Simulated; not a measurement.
**What other settings do to the phonons of YbPd (Pm-3m)**

Which inputs matter for the phonons of YbPd (Pm-3m), and which break the run?

Calculated with an electronic-structure code; DFT PBEsol, scalar-relativistic, plane waves, PAW.

Report form: the programs' logs are mostly left out.

### 1. The starting structure

Symmetry: Pm-3m, No. 221, cubic system. Conventional cell: a = 3.424 Å, b = 3.424 Å, c = 3.424 Å, α = 90.00°, β = 90.00°, γ = 90.00°. Nearest to Yb lie 8 Pd at 2.97 Å. Nearest to Pd lie 8 Yb at 2.97 Å. Farther neighbours are not listed.

As a file:

```cif
data_structure
_symmetry_space_group_name_H-M 'P 1'
_symmetry_Int_Tables_number 1
_cell_length_a 3.4239
_cell_length_b 3.4239
_cell_length_c 3.4239
_cell_angle_alpha 90.000
_cell_angle_beta 90.000
_cell_angle_gamma 90.000
_cell_volume 40.14
loop_
_atom_site_label
_atom_site_type_symbol
_atom_site_fract_x
_atom_site_fract_y
_atom_site_fract_z
_atom_site_occupancy
Yb1 Yb 0.50000 0.50000 0.50000 1
Pd2 Pd 0.00000 0.00000 0.00000 1
```

### 2. Response at finite wavevector

The cell comes from relaxations at this level that are not shown. Stability and thermal properties need the whole zone. Linear response on a 2×2×2 q mesh gives force constants as far as a supercell of that size would.

Contents of input.yaml:

```yaml
crystal:
  lattice:
    - [3.4238677546, 0.0, 0.0]
    - [0.0, 3.4238677546, 0.0]
    - [0.0, 0.0, 3.4238677546]
  atoms:
    - { symbol: Yb, position: [0.5, 0.5, 0.5] }
    - { symbol: Pd, position: [0.0, 0.0, 0.0] }
kpoints:
  mp_grid: { grid: [10, 10, 10] }
hamiltonian:
  xc: pbesol
scf:
  occupations: { method: methfessel_paxton, width: 0.15 }
output:
  eigenvalues: true
phonons:
  method: dfpt
  qmesh: [2, 2, 2]
  temperatures: { t_max: 1000, t_step: 50 }
  qpath:
    path:
      - [[0.0, 0.0, 0.0], [0.0, 0.5, 0.0], [0.5, 0.5, 0.0], [0.0, 0.0, 0.0], [0.5, 0.5, 0.5], [0.0, 0.5, 0.0]]
      - [[0.5, 0.5, 0.5], [0.5, 0.5, 0.0]]
    npoints: 10
```

Command:

```bash
dft run input.yaml --threads 8 --pin off --max-ram 14336MiB --backend cpu --events-out ev --progress --plain --runs-dir out
```

Elapsed: 97 s, on 8 threads of Arm Neoverse N1, shared host; peak memory 0.93 GiB; 6.7 min of CPU time.

This step gave:

```yaml
volume_per_atom: 20.07 Å³
gap_on_the_k_mesh: 0 eV
sum_rule_residual_before_enforcement: 1.00e-4 eV/Å²
lowest_frequency_on_the_path: 0 cm⁻¹
point_group: m-3m
highest_frequency_on_the_path_or_at_a_solved_wavevector: 129.2 cm⁻¹
mean_frequency: 86.7 cm⁻¹
debye_temperature_second_moment: 170 K
logarithmic_mean_frequency: 81.2 cm⁻¹
highest_optical_mode_at_the_zone_centre_no_lo_to_term: 116.3 cm⁻¹
lowest_optical_zone_centre_mode: 116.3 cm⁻¹
lowest_mode_on_the_q_mesh_acoustic_modes_at_gamma_apart: 37.72 cm⁻¹
zero_point_energy_per_atom: 16.12 meV
heat_capacity_at_300_k: 24.55 J/(mol atoms K)
vibrational_entropy_at_300_k: 48.67 J/(mol atoms K)
```

Frequencies (cm⁻¹) solved at each irreducible wavevector; negative means imaginary. Frequencies by wavevector, by row:

| q in reciprocal lattice units | star | mode 1 | mode 2 | mode 3 | mode 4 | mode 5 | mode 6 |
| --- | --- | --- | --- | --- | --- | --- | --- |
| 0 0 0 | 1 | 0 | 0 | 0 | 116.3 | 116.3 | 116.3 |
| 0 0 -0.5 | 3 | 64.2 | 64.2 | 89.4 | 93.7 | 93.7 | 125.5 |
| 0 -0.5 -0.5 | 3 | 37.7 | 37.7 | 61.9 | 98.4 | 129.2 | 129.2 |
| -0.5 -0.5 -0.5 | 1 | 85.6 | 85.6 | 85.6 | 115.3 | 115.3 | 115.3 |

Symmetry leaves 4 wavevectors to solve. The lowest mode among them, the acoustic zeros apart, lies at q = (0, -0.5, -0.5) and is real, 37.7 cm⁻¹.

### 3. Test: SCF threshold 1e-07 eV

The change under test: SCF threshold 1e-07 eV. Left out, the threshold of a response run is 1e-10 eV or tighter, since second derivatives need a tighter ground state than energies do; the typed value is looser.

Edit input.yaml of step 2 so:

```diff
@@ -14,2 +14,3 @@
   occupations: { method: methfessel_paxton, width: 0.15 }
+  convergence: { dr2_threshold: 1.0e-07 }
 output:
```

Elapsed: 1.9 min, on 8 threads; peak memory 0.92 GiB; 8 min of CPU time.

Numbers from this step:

```
sum-rule residual before enforcement : 0.006243 eV/Å²
```

Frequencies (cm⁻¹) solved at each irreducible wavevector; negative means imaginary. Frequencies by wavevector, by row:

| q in reciprocal lattice units | star | mode 1 | mode 2 | mode 3 | mode 4 | mode 5 | mode 6 |
| --- | --- | --- | --- | --- | --- | --- | --- |
| 0 0 0 | 1 | 0 | 0 | 0 | 116.3 | 116.3 | 116.3 |
| 0 0 -0.5 | 3 | 64.2 | 64.2 | 89.4 | 93.7 | 93.7 | 125.5 |
| 0 -0.5 -0.5 | 3 | 37.7 | 37.7 | 61.9 | 98.4 | 129.2 | 129.2 |
| -0.5 -0.5 -0.5 | 1 | 85.6 | 85.6 | 85.6 | 115.3 | 115.3 | 115.3 |

Patterns of degenerate modes are one choice out of their space. Modes at Γ, with each element's share of the kinetic energy:

| mode | frequency (cm⁻¹) | symmetry | Yb % | Pd % |
| --- | --- | --- | --- | --- |
| 1 | 0.0 | acoustic | 62 | 38 |
| 2 | 0.0 | acoustic | 62 | 38 |
| 3 | 0.0 | acoustic | 62 | 38 |
| 4 | 116.3 | T1u | 38 | 62 |
| 5 | 116.3 | T1u | 38 | 62 |
| 6 | 116.3 | T1u | 38 | 62 |

Displacements in mode 6 (116.3 cm⁻¹), the largest set to 1:
```
Yb1  0.00  0.01 -0.61
Pd2  0.00 -0.01  1.00
```

With SCF threshold 1e-07 eV the modes on the same q mesh, paired by rank, move by less than 0.1 cm⁻¹.

### 4. Test: Gaussian smearing 0.3 eV

The change under test: Gaussian smearing 0.3 eV. Smearing changes how the states near the Fermi level or the gap screen a displacement.

Edit input.yaml of step 3 so:

```diff
@@ -13,4 +13,3 @@
 scf:
-  occupations: { method: methfessel_paxton, width: 0.15 }
-  convergence: { dr2_threshold: 1.0e-07 }
+  occupations: { method: gaussian, width: 0.3 }
 output:
```

Wall time 1.8 min (8 threads); peak memory 0.94 GiB; 6.6 min of CPU time.

Numbers from this step:

- sum-rule residual before enforcement: 5.38e-5 eV/Å²
- highest frequency on the path or at a solved wavevector: 130.6 cm⁻¹
- mean frequency: 88.9 cm⁻¹
- Debye temperature (second moment): 173 K
- logarithmic mean frequency: 83.9 cm⁻¹
- highest optical mode at the zone centre (no LO-TO term): 117.2 cm⁻¹
- lowest optical zone-centre mode: 117.2 cm⁻¹
- lowest mode on the q mesh (acoustic modes at Γ apart): 43.46 cm⁻¹
- zero-point energy per atom: 16.54 meV
- heat capacity at 300 K: 24.53 J/(mol atoms K)
- vibrational entropy at 300 K: 47.87 J/(mol atoms K)

Frequencies (cm⁻¹) solved at each irreducible wavevector; negative means imaginary. Frequencies by wavevector, by row:

| q in reciprocal lattice units | star | mode 1 | mode 2 | mode 3 | mode 4 | mode 5 | mode 6 |
| --- | --- | --- | --- | --- | --- | --- | --- |
| 0 0 0 | 1 | 0 | 0 | 0 | 117.2 | 117.2 | 117.2 |
| 0 0 -0.5 | 3 | 65.9 | 65.9 | 92.8 | 95.6 | 95.6 | 128.5 |
| 0 -0.5 -0.5 | 3 | 43.5 | 43.5 | 64.4 | 100.1 | 130.3 | 130.3 |
| -0.5 -0.5 -0.5 | 1 | 87.4 | 87.4 | 87.4 | 117.3 | 117.3 | 117.3 |

Patterns of degenerate modes are one choice out of their space. The modes at Γ (shares of kinetic energy by element, %):

| mode | frequency (cm⁻¹) | symmetry | Yb % | Pd % |
| --- | --- | --- | --- | --- |
| 1 | 0.0 | acoustic | 62 | 38 |
| 2 | 0.0 | acoustic | 62 | 38 |
| 3 | 0.0 | acoustic | 62 | 38 |
| 4 | 117.2 | T1u | 38 | 62 |
| 5 | 117.2 | T1u | 38 | 62 |
| 6 | 117.2 | T1u | 38 | 62 |

With Gaussian smearing 0.3 eV the modes on the same q mesh, paired by rank, move by up to 5.7 cm⁻¹.

### 5. Test: a typed displacement of 0.3 Å

The change under test: a typed displacement of 0.3 Å. A short step drowns in force noise and a long one picks up anharmonic terms. Against the base run the input also has finite displacements, to which this key belongs, in place of linear response, in the unit cell and a cap on SCF iterations.

input.yaml, the sections that differ from step 4:

```yaml
scf:
  occupations: { method: methfessel_paxton, width: 0.15 }
  max_iter: 50
phonons:
  method: fd
  supercell: [1, 1, 1]
  amplitude: 0.3
# crystal, kpoints, hamiltonian, output: as in step 4
```

Wall time 40 s (8 threads); peak memory 0.52 GiB.

Numbers from this step:

| Property | Result |
| --- | --- |
| sum-rule residual before enforcement | 2.28e-4 eV/Å² |
| highest optical mode at the zone centre (no LO-TO term) | 116.3 cm⁻¹ |
| lowest optical zone-centre mode | 116.3 cm⁻¹ |

Patterns of degenerate modes are one choice out of their space. Modes at Γ, with each element's share of the kinetic energy:

(Unchanged from step 3.)

With finite displacements and a typed displacement of 0.3 Å in place of linear response, the modes at Γ move by less than 0.1 cm⁻¹. The program judged the typed step too long and went on with 0.009375 Å, as its log says.

### 6. Summary of results

```json
{
 "highest optical mode at the zone centre (no LO-TO term), base": "116 cm⁻¹",
 "lowest optical zone-centre mode, base": "116 cm⁻¹",
 "highest optical mode at the zone centre (no LO-TO term), SCF threshold 1e-07 eV": "116 cm⁻¹",
 "lowest optical zone-centre mode, SCF threshold 1e-07 eV": "116 cm⁻¹",
 "highest optical mode at the zone centre (no LO-TO term), Gaussian smearing 0.3 eV": "117 cm⁻¹",
 "lowest optical zone-centre mode, Gaussian smearing 0.3 eV": "117 cm⁻¹",
 "highest optical mode at the zone centre (no LO-TO term), a typed displacement of 0.3 Å": "116 cm⁻¹",
 "lowest optical zone-centre mode, a typed displacement of 0.3 Å": "116 cm⁻¹"
}
```

In words: Of the tests that ran, the largest move (5.7 cm⁻¹) comes with Gaussian smearing 0.3 eV. With SCF threshold 1e-07 eV the modes on the same q mesh, paired by rank, move by less than 0.1 cm⁻¹. With Gaussian smearing 0.3 eV the modes on the same q mesh, paired by rank, move by up to 5.7 cm⁻¹. With finite displacements and a typed displacement of 0.3 Å in place of linear response, the modes at Γ move by less than 0.1 cm⁻¹. The program judged the typed step too long and went on with 0.009375 Å, as its log says. The q mesh stands for a supercell only 6.8 Å across, so branches between the solved wavevectors are rough. With no gap, or one that is small against the smearing, the frequencies hang on the k mesh and the smearing, most of all near Kohn anomalies. The phonon runs are without spin polarisation, although Yb often carries a moment. The 4f shell is treated without a U, so valence and screening may be off. Spin-orbit coupling is left out, which can matter for the heavy elements here. These are harmonic frequencies at zero temperature: anharmonic shifts, linewidths and thermal expansion are left out.

[Logs are printed without paths, hosts, clocks, repeated set-up lines and the standing remarks that a program may print on its own settings, such as how far it seeks lower states.]

[Hosts, paths, dates, database ids (printed as entryN), source tags and the programs' standing remarks are cut or masked in the printed files.]
